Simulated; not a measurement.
## Which settings matter for the resistivity of Nb2AlC (P6_3/mmc)

Aim: find which meshes, smearing and cutoff the coupling and resistivity of Nb2AlC (P6_3/mmc) need. The first relaxation steps of the session are not shown, so no cell shown is the starting entry, unless a step says so.

Main program and level: unnamed code; DFT LDA, scalar-relativistic, plane waves, PAW; PAW set soft_1.

## (1) The cell after earlier relaxation steps

It takes space group P6_3/mmc (No. 194, hexagonal). The conventional cell has a = 3.085 Å, b = 3.085 Å, c = 13.712 Å, α = 90.00°, β = 90.00°, γ = 120.00°. Nearest to Al lie 6 Nb at 2.84 Å and 6 Al at 3.08 Å. Nearest to Nb lie 3 C at 2.15 Å and 3 Al at 2.84 Å. C has 6 Nb at 2.15 Å nearest. Farther neighbours are not listed.

## (2) Tight relaxation

Residual forces and stress shift phonon frequencies, so the cell is relaxed again, with tight thresholds and the mesh and smearing of this input. Earlier relaxation steps are not shown.

Input file input.yaml:

```yaml
crystal:
  lattice:
    - [3.0847776814, 0.0, 0.0]
    - [-1.5423888407, 2.6714958372, 0.0]
    - [0.0, 0.0, 13.7122102408]
  atoms:
    - { symbol: Al, position: [0.3333333333, 0.6666666667, 0.75] }
    - { symbol: Al, position: [0.6666666667, 0.3333333333, 0.25] }
    - { symbol: Nb, position: [0.3333333333, 0.6666666667, 0.0883552253] }
    - { symbol: Nb, position: [0.6666666667, 0.3333333333, 0.5883552253] }
    - { symbol: Nb, position: [0.6666666667, 0.3333333333, 0.9116447747] }
    - { symbol: Nb, position: [0.3333333333, 0.6666666667, 0.4116447747] }
    - { symbol: C, position: [0.0, 0.0, 0.0] }
    - { symbol: C, position: [0.0, 0.0, 0.5] }
kpoints:
  mp_grid: { grid: [12, 12, 2] }
hamiltonian:
  xc: lda
  pseudopotentials: { kind: paw, paw: { folder: soft_1 }, xc_functional: pbe }
scf:
  occupations: { method: methfessel_paxton, width: 0.2 }
output:
  forces: true
  stress: true
  eigenvalues: true
relax:
  adjacent_minimum: "off"
  f_tol: 0.001
  max_steps: 60
  cell: { stress_tol: 0.01 }
```

Command:

```
dft run input.yaml --threads 8 --pin off --max-ram 20480MiB --backend cpu --events-out ev --progress --plain --runs-dir out
```

Numbers of over 12 decimals in the logs are rounded to 6 here.

Log:

```text
[the first part of the log is left out]
  atom   2  Al    -0.00000000    -0.00000000    -0.00000000
  atom   3  Nb    -0.00000000     0.00000000     0.00007469
  atom   4  Nb    -0.00000000    -0.00000000     0.00007469
  atom   5  Nb    -0.00000000    -0.00000000    -0.00007469
  atom   6  Nb    -0.00000000     0.00000000    -0.00007469
  atom   7  C     -0.00000000     0.00000000     0.00000000
  atom   8  C     -0.00000000     0.00000000     0.00000000
  max |Σ_I F_I| component: 9.95e-17 eV/Å
--- Stress (GPa, compression-positive) ---
       -0.005783       0.000000      -0.000000
        0.000000      -0.005783      -0.000000
       -0.000000      -0.000000       0.001550
  P = ⅓ Tr σ = -0.0033 GPa (-0.033 kbar)
--- Band table (eV; the first three rows and the last of 38) ---
  k-point 0: bands = ["-39.7834", "-39.7832", "-39.6888", "-39.6886", "-16.3631", "-16.3547", "-15.7138", "-15.7041", "-15.5482", "-15.5482", "-15.5480", "-15.5480", "-15.4840", "-15.4840", "-15.4838", "-15.4838", "3.2322", "3.3453", "6.8317", "7.4714", "8.5103", "9.2104", "11.1600", "11.1600", "11.1657", "11.1657", "12.5580", "13.2983", "13.5853", "14.1543", "14.7381", "14.7381", "14.7686", "14.7686", "16.1884", "16.1884", "16.3008", "16.3008", "17.1844", "17.1844", "17.3097"]
  k-point 1: bands = ["-39.7833", "-39.7833", "-39.6887", "-39.6887", "-16.3589", "-16.3589", "-15.7089", "-15.7089", "-15.5481", "-15.5481", "-15.5481", "-15.5481", "-15.4839", "-15.4839", "-15.4839", "-15.4839", "3.2870", "3.2870", "7.0985", "7.0985", "8.9100", "8.9100", "11.1629", "11.1629", "11.1629", "11.1629", "12.8360", "12.8360", "13.9670", "13.9670", "14.7532", "14.7532", "14.7532", "14.7532", "16.2419", "16.2419", "16.2419", "16.2419", "17.2493", "17.2493", "17.2493"]
  k-point 2: bands = ["-39.7754", "-39.7752", "-39.6837", "-39.6834", "-16.3488", "-16.3406", "-15.7246", "-15.7156", "-15.5954", "-15.5946", "-15.5666", "-15.5664", "-15.5326", "-15.5321", "-15.4904", "-15.4902", "3.3329", "3.4331", "6.9813", "7.5229", "8.7104", "9.3538", "10.8151", "11.0277", "11.2049", "11.2106", "12.7597", "13.1778", "13.6227", "14.2776", "14.4136", "14.4654", "14.8952", "14.9310", "15.6755", "16.0424", "16.1128", "16.1666", "17.1920", "17.3470", "17.3730"]
  k-point 37: bands = ["-39.6245", "-39.6245", "-39.6243", "-39.6243", "-16.2193", "-16.2193", "-16.1616", "-16.1616", "-16.1608", "-16.1608", "-15.9770", "-15.9770", "-15.7512", "-15.7512", "-15.7477", "-15.7477", "4.3275", "4.3275", "9.8451", "9.8451", "9.8509", "9.8509", "11.1525", "11.1525", "11.8982", "11.8982", "12.3514", "12.3514", "12.9870", "12.9870", "13.6154", "13.6154", "14.1538", "14.1538", "16.2587", "16.2587", "17.1490", "17.1490", "17.4923", "17.4923", "17.9880"]
--- Relaxed structure (5 steps of the walk, 4 accepted, 1 SCFs on fresh bases) ---
  F+E_penalty+E_count = -19286.86788937 eV   max|allowed force component| = 7.469e-5 eV/Å   (the final SCF, on the basis selected at the relaxed cell)
  cell:  # Å, volume = 112.4961 Å³
    - [3.074281, 0.0, 0.0]
    - [-1.537141, 2.662406, 0.0]
    - [0.0, 0.0, 13.744201]
  atoms:
    - { symbol: Al, position: [0.333333, 0.666667, 0.75] }
    - { symbol: Al, position: [0.666667, 0.333333, 0.250000] }
    - { symbol: Nb, position: [0.333333, 0.666667, 0.089264] }
    - { symbol: Nb, position: [0.666667, 0.333333, 0.589264] }
    - { symbol: Nb, position: [0.666667, 0.333333, 0.910736] }
    - { symbol: Nb, position: [0.333333, 0.666667, 0.410736] }
    - { symbol: C, position: [0, 0, 0.0] }
    - { symbol: C, position: [0, 0, 0.500000] }
```

The job ended after 8.6 s (8 threads of Arm Neoverse V2, shared host; peak memory 0.62 GiB).

The steps of the relaxation:

```csv
step,energy less that of the first step (eV),largest force component (eV/Å),pressure (GPa),volume (Å³)
1,0.0000,0.3124,-0.09,113.00
2,0.0132,0.3901,1.58,111.10
3,-0.0099,0.0244,-0.25,112.61
4,-0.0101,0.0041,0.07,112.46
5,-0.0101,0.0001,0.00,112.50
6,-0.0099,0.0001,0.00,112.50
```

The log counts 1 steps on a newly chosen plane-wave basis, not all of them marked here; energy and pressure can jump at such steps. Relaxation step 2 was tried and not accepted.

```csv
"conventional cell, symmetrised",before,after,change
a (Å),3.085,3.074,-0.3 %
b (Å),3.085,3.074,-0.3 %
c (Å),13.712,13.744,+0.2 %
volume (Å³/atom),14.13,14.06,-0.4 %
```

The atoms that moved most (Å, as changes of fractional coordinates times the final cell):

```csv
atom,dx,dy,dz,length
Nb3,0.000,0.000,0.012,0.012
Nb4,0.000,0.000,0.012,0.012
Nb6,0.000,0.000,-0.012,0.012
Nb5,0.000,0.000,-0.012,0.012
```

Numbers from this step:

| Item | Value |
| --- | --- |
| pressure | -0.003339 GPa |
| volume per atom | 14.06 Å³/atom |
| metallic on mesh | yes |
| gap on the k-mesh | 0 eV |

The largest force is now 7.5e-5 eV/Å and the largest stress component 0.0058 GPa, small enough for phonons.

## (3) Coupling and resistivity: k mesh 12×12×3

The k mesh carries the ground state and the response; it alone departs from the middle rung (q 3×3×1, k 9×9×2, scattering 12×12×8, Methfessel–Paxton 0.2 eV or Gaussian 0.15 eV for a magnet, default cutoff).

Input file input.yaml:

```yaml
crystal:
  lattice:
    - [3.0742812555, 0.0, 0.0]
    - [-1.5371406278, 2.6624056657, 0.0]
    - [0.0, 0.0, 13.7442009242]
  atoms:
    - { symbol: Al, position: [0.3333333333, 0.6666666667, 0.75] }
    - { symbol: Al, position: [0.6666666667, 0.3333333333, 0.25] }
    - { symbol: Nb, position: [0.3333333333, 0.6666666667, 0.0892644242] }
    - { symbol: Nb, position: [0.6666666667, 0.3333333333, 0.5892644242] }
    - { symbol: Nb, position: [0.6666666667, 0.3333333333, 0.9107355758] }
    - { symbol: Nb, position: [0.3333333333, 0.6666666667, 0.4107355758] }
    - { symbol: C, position: [0.0, 0.0, 0.0] }
    - { symbol: C, position: [0.0, 0.0, 0.5] }
kpoints:
  mp_grid: { grid: [12, 12, 3] }
hamiltonian:
  xc: lda
  pseudopotentials: { kind: paw, paw: { folder: soft_1 }, xc_functional: pbe }
scf:
  occupations: { method: methfessel_paxton, width: 0.2 }
output:
  eigenvalues: true
phonons:
  method: dfpt
  qmesh: [3, 3, 1]
  temperatures: { t_max: 1000, t_step: 50 }
  qpath:
    path:
      - [[0.0, 0.0, 0.0], [0.5, 0.0, 0.0], [0.33333333, 0.33333333, 0.0], [0.0, 0.0, 0.0], [0.0, 0.0, 0.5], [0.5, 0.0, 0.5], [0.33333333, 0.33333333, 0.5], [0.0, 0.0, 0.5]]
      - [[0.5, 0.0, 0.5], [0.5, 0.0, 0.0]]
      - [[0.33333333, 0.33333333, 0.5], [0.33333333, 0.33333333, 0.0]]
    npoints: 10
  electrical_resistivity:
    mesh: [12, 12, 8]
    temperatures: [20.0, 50.0, 80.0, 100.0, 150.0, 200.0, 273.0, 300.0, 400.0, 500.0, 600.0, 800.0]
  superconductivity: { mesh: [12, 12, 8], eliashberg_equations: false }
```

Log:

```text
[...]
Crystal: 8 atoms, lattice volume = 112.496 Å³
Basis set: ecut = 420 eV, 2193 PW (Γ), exchange–correlation on 48×48×192 points (8 copies of the dense FFT grid, shifted against one another)
Bands: 41, of which v1, the nominal top of the filled ones, is band 33 counted from 1 (32 counted from 0)
Symmetry: 24 space group operations
k-points: 38 of 432
[...]
SCF iter   1: F=—  HF=-19292.386082 eV  |F-HF|=—  |Δ(HF+E_count)|=         —  Δρ=1.08e-1  dr2=2.00e1  ethr=3.10e-3  ⟨swp⟩=5.7  Hψ=6406  notcnv=0
[...]
SCF iter  11: F=-19286.866794 eV  HF=-19286.866794 eV  |F-HF|=0.00e0  |Δ(HF+E_count)|=  7.28e-12  S|Δr|=    0.00e0  Δρ=3.15e-8  dr2=1.73e-12  ethr=1.00e-12  ⟨swp⟩=11.1  Hψ=7297  notcnv=0
SCF 1 converged in 11 iterations: F = -19286.866794 eV  dr2 = 1.73e-12
[...]
phonons: the bands overlap, so this run is a metal and interpolates without the dipole-dipole term. If the crystal is really an insulator or semiconductor, its LO-TO splitting is missing
NSCF: frozen V_eff on 38 k-points
[...]
DFPT response loops at q = (0, 0, 0) (fractional): preconditioner auto → Kerker (q_TF=auto, 2.496 Å⁻¹) (partly filled bands, converged f_vac=0.000); β = 1.00, the filter's whole step (`scf.mixing.beta` (0.50) is not read by the response loops under this deck's `scf.mixing.preconditioner`; to damp them name `kerker` or `kerker_dos`, under which they read `scf.mixing.beta`, and type it under 1.00, their step now; both keys bind the ground state too); Broyden in place of MSR1
[...]
SCF iter   1: F=—  HF=-19292.386082 eV  |F-HF|=—  |Δ(HF+E_count)|=         —  Δρ=1.08e-1  dr2=2.00e1  ethr=3.10e-3  ⟨swp⟩=5.7  Hψ=6406  notcnv=0
[...]
SCF iter  11: F=-19286.866794 eV  HF=-19286.866794 eV  |F-HF|=3.64e-12  |Δ(HF+E_count)|=  7.28e-12  S|Δr|=    0.00e0  Δρ=3.12e-8  dr2=1.81e-12  ethr=1.00e-12  ⟨swp⟩=2.6  Hψ=2997  notcnv=0
SCF 2 converged in 11 iterations: F = -19286.866794 eV  dr2 = 1.81e-12
[...]
SCF converged after 11 iterations
Stability not checked: this state was not tested for a lower state beside it, because cold or Methfessel-Paxton smearing, or corrected tetrahedra, fill the levels in a way that the test cannot read (fill_not_monotonic; see scf.lower_state_search)
Free energy (F): -19286.866794 eV
[...]
Internal energy: -19286.868396 eV  (E = F + TS)
E sigma→0 (E₀):  -19286.867195 eV
Entropy (-TS):   0.001602 eV (0.200 meV/atom)
Fermi energy:    15.088565 eV
Step filling:    the computed levels leave a gap of 0.0017 eV = 0.0 smearing widths at the electron count; against every level under it full and every level over it empty, smearing changes F+E_penalty+E_count by +0.491 meV and its σ→0 estimate by +0.090 meV
[...]
--- Band table (eV; the first three rows and the last of 38) ---
  k-point 0: bands = [... 29 lower, 14.1541, 14.7380, 14.7380, 14.7685, 14.7685, 16.1883, 16.1883, 16.3006, ... 4 higher]
  k-point 1: bands = [... 29 lower, 14.0691, 14.7455, 14.7455, 14.7607, 14.7607, 16.2144, 16.2144, 16.2704, ... 4 higher]
  k-point 2: bands = [... 29 lower, 14.2774, 14.4135, 14.4653, 14.8951, 14.9309, 15.6754, 16.0423, 16.1127, ... 4 higher]
  k-point 37: bands = [... 29 lower, 13.0259, 13.5868, 13.5868, 13.9068, 14.4058, 16.2737, 16.2737, 17.0823, ... 4 higher]
--- Phonons (Γ-DFPT): 6 representative perturbations + reference (Σ response iterations 25) ---
  ASR residual: 1.641e-5 → 0.000e0 eV/Å²; symmetrization residual: 3.416e-7 eV/Å²
  ASR residual per site (eV/Å²): 4.99e-6 4.99e-6 1.64e-5 1.64e-5 1.64e-5 1.64e-5 9.19e-6 9.19e-6
  Γ frequencies (cm⁻¹): 0.00 0.00 0.00 85.64 85.64 127.68 150.19 150.19 185.78 185.78 189.37 189.37 200.50 200.50 231.35 280.94 355.78 363.10 648.65 649.78 662.15 662.15 663.12 663.12
--- Phonons (arbitrary-q DFPT): 3 irreducible q on the 3×3×1 mesh ---
  q = [0.0000, 0.0000, 0.0000] (star 1, of the zone-centre solve; hermiticity 3.43e-8, symmetrization 3.40e-11): -0.00 0.00 0.00 85.64 85.64 127.68 150.19 150.19 185.78 185.78 189.37 189.37 200.50 200.50 231.35 280.94 355.78 363.10 648.65 649.78 662.15 662.15 663.12 663.12
  q = [0.0000, 0.3333, 0.0000] (star 6, 9 solved perturbations in 1872 linear systems a pass and spin channel, the states on 234 of 432 k-point pairs; hermiticity 2.86e-8, symmetrization 1.53e-10): 137.65 139.25 159.37 172.10 174.85 198.55 198.87 201.57 207.99 211.69 229.52 233.87 248.39 267.80 279.48 297.84 342.92 346.85 631.28 631.52 651.18 652.44 662.96 663.36
[...]
sum rule: each row above includes the acoustic sum rule's correction from the zone centre's row sums; it moved no ω² by more than (0.46 cm⁻¹)²
  mesh force constants: q→R imaginary residual 0.00e0; ASR residual 1.641e-5 → 0.000e0 eV/Å²; symmetrization residual 1.421e-14 eV/Å²
  interpolated dispersion: 93 rows × 24 modes
  density of states and harmonic sums: on the 24×24×5 q-mesh, interpolated from the force constants of a 3×3×1 supercell (no non-analytic term)
  largest difference from the sums on the solved wave vectors: F 6.80e-2 eV, S 9.66e-5 and C_V 2.86e-5 eV/K
  zero-point energy: 0.492231 eV/cell   skipped modes (ω ≤ 0): 3   left out of the sums: 4.34e-5 of the cell's modes: C_V's classical limit lies that fraction below 3 k_B per atom; for a crystal, a wire or a layer, F and S can be off by more, and a phonons.interpolated_qmesh denser along its periods is the remedy for the sampling
--- Electrical resistivity: potentials and phonons of a 3×3×1 supercell ---
  scattering by harmonic phonons alone, with no dipole-dipole term; scattering by other electrons, impurities, surfaces and spin disorder is left out, and so is spin–orbit coupling
  the resistivity is that of a variational response, whose dependence on the energy is improved iteratively
  at the Fermi level of each mesh (of a tensor a third of its trace):
           mesh   spin    states/(eV spin)  plasma energy (eV)         λ      λ_tr    ħω_log (meV)
        12×12×8                     1.9815              4.6382    0.3847    0.3889          26.553
          6×6×4                     1.4673              4.0621    0.2693    0.2815          28.655
  resistivity on the deck's mesh, µΩ·cm:
     T (K)       trace/3  mesh converged            xx            yy            zz    lowest order   relaxation time
     20.00     4.5369e-3              no     1.1405e-3     1.1405e-3     1.1330e-2       1.3472e-2         5.3806e-3
     50.00     4.1533e-1              no     1.8585e-1     1.8585e-1     8.7428e-1       7.0453e-1         4.1921e-1
     80.00      2.2625e0              no      1.0616e0      1.0616e0      4.6643e0        2.9223e0          2.2609e0
    100.00      4.1402e0              no      1.9559e0      1.9559e0      8.5089e0        4.8628e0          4.1407e0
    150.00      9.5604e0              no      4.5371e0      4.5371e0      1.9607e1        1.0146e1          9.5909e0
    200.00      1.5140e1              no      7.2077e0      7.2077e0      3.1003e1        1.5572e1          1.5197e1
    273.00      2.3240e1              no      1.1085e1      1.1085e1      4.7550e1        2.3532e1          2.3306e1
    300.00      2.6209e1              no      1.2495e1      1.2495e1      5.3637e1        2.6466e1          2.6273e1
    400.00      3.7033e1              no      1.7553e1      1.7553e1      7.5993e1        3.7238e1          3.7079e1
    500.00      4.7575e1              no      2.2372e1      2.2372e1      9.7980e1        4.7822e1          4.7599e1
    600.00      5.7825e1              no      2.7016e1      2.7016e1      1.1944e2        5.8184e1          5.7833e1
    800.00      7.7354e1              no      3.6021e1      3.6021e1      1.6002e2        7.8072e1          7.7348e1
  mean free path at 20 K (of a tensor a third of its trace): 139130 nm by what each carries, 69331 by the Fermi surface alone
  Hall coefficient in a weak field at 20 K (a third of the trace): (none: it, or that of a finer mesh, parts from a neighbouring mesh's by over half of the finer one's) (as a tensor it moves by 112.2 % between the two finest meshes); by each state's relaxation time: -4.646e-10 m³/C; by a constant relaxation time: -2.883e-10 m³/C
[...]
the resistivity times a path that all electrons share, by the Fermi surface of the deck's mesh alone (a third of the trace): 1.857e-15 Ω·m²
  not converged in the mesh (λ; λ_tr; the resistivity at 20 K by 65.13 %; the resistivity at 50 K by 59.11 %; the resistivity at 80 K by 57.81 %; the resistivity at 100 K by 57.20 %; the resistivity at 150 K by 56.06 %; the resistivity at 200 K by 55.31 %; the resistivity at 273 K by 54.69 %; the resistivity at 300 K by 54.56 %; the resistivity at 400 K by 54.32 %; the resistivity at 500 K by 54.19 %; the resistivity [...]
  vibrations of 9 cells: unjudged by the run; compare a larger repeat
  the changes of the potential over all sites missed a rigid shift's by 0.00 % (the site terms' by 0.05 %)
  at the force constants' own smearing the fine mesh and the k-points of their solves give squared frequencies that differ by 6.2 % of the larger at the most, at (0, 0, 0)
--- Superconductivity: potentials and phonons of a 3×3×1 supercell ---
  pairing by harmonic phonons, in the closed forms alone; spin fluctuations are left out, and so is spin–orbit coupling
           mesh         λ    ħω_log (meV)  μ* declared at (meV)
        12×12×8    0.3847          26.553               38.166
          6×6×4    0.2693          28.655               37.739
  λ by the species' shares of the modes' patterns: Al 0.0821, Nb 0.2433, C 0.0594
  transition temperature on the deck's mesh (K), isotropic and anisotropic, restricted to the Fermi surface (FSR) and over the full bandwidth (FBW), and the last with the density of states resolved in a narrower window:
        μ*   McMillan   Allen–Dynes      iso. FSR      iso. FBW    aniso. FSR    aniso. FBW  narrow window
      0.08      1.660         1.689             -             -             -             -              -
      0.10      1.028         1.045             -             -             -             -              -
      0.12      0.576         0.585             -             -             -             -              -
      0.13      0.411         0.417             -             -             -             -              -
      0.14      0.282         0.286             -             -             -             -              -
      0.16      0.114         0.116             -             -             -             -              -
      0.20      0.007         0.007             -             -             -             -              -
  not judged without the Eliashberg equations: between neighbouring meshes, the two finest first, λ moves by 30.00 %
  vibrations of 9 cells: unjudged by the run; compare a larger repeat
[...]
```

Run time: 15 min. Hardware: 8 threads; peak memory 8 GiB.

Numbers from this step:

| Item | Value |
| --- | --- |
| zero-point energy | 0.4922 eV/cell |
| share of imaginary modes in the plain interpolation between solved wavevectors | 0 |
| highest frequency, solved or plainly interpolated | 667.8 cm⁻¹ |
| Debye temperature (second moment) | 712 K |
| resistivity at 300 K | 26.21 μΩ cm, mean of the axes |
| coupling constant λ | 0.3847 |
| density of states at the Fermi level | 1.981 states/eV a spin and cell |
| log mean phonon energy ħω_log | 26.55 meV |
| transport coupling constant λ_tr | 0.4001, 0.4001, 0.3664 (xx, yy, zz) |
| Drude plasma energy | 5.389, 5.389, 2.541 eV (xx, yy, zz) |
| resistivity times mean free path | 10.07, 10.07, 35.57 × 10⁻¹⁶ Ω m² (xx, yy, zz) |
| second-moment phonon energy ħω₂ | 38.17 meV |

Solved on the 3×3×1 mesh alone; all other wavevectors are interpolated, and an axis with one point has no dispersion of its own. Phonon branches along the path, in cm⁻¹:

```csv
point,branch 1,branch 2,branch 3,branch 4,branch 21,branch 22,branch 23,branch 24
Γ,0,0,0,86,662,662,663,663
halfway,110,116,140,147,652,652,661,662
M,155,160,177,194,653,655,667,667
halfway,160,170,193,199,657,659,667,668
K,168,168,208,218,664,664,666,666
halfway,112,144,154,167,650,650,662,662
Γ,0,0,0,86,662,662,663,663
halfway,29,29,42,76,662,662,663,663
A,55,55,55,55,663,663,663,663
halfway,123,123,128,128,652,652,661,661
L,158,158,184,184,654,654,667,667
halfway,164,164,195,195,658,658,667,667
H,168,168,212,212,665,665,666,666
halfway,129,129,152,152,650,650,662,662
A,55,55,55,55,663,663,663,663
jump to L,158,158,184,184,654,654,667,667
halfway,156,160,179,190,654,655,667,667
M,155,160,177,194,653,655,667,667
jump to H,168,168,212,212,665,665,666,666
halfway,168,168,209,217,665,665,666,666
K,168,168,208,218,664,664,666,666
```

[end of part 1 of 5]

[Logs are printed without paths, hosts, clocks, repeated set-up lines and the standing remarks that a program may print on its own settings, such as how far it seeks lower states.]

[Hosts, paths, dates, database ids (printed as entryN), source tags and the programs' standing remarks are cut or masked in the printed files.]
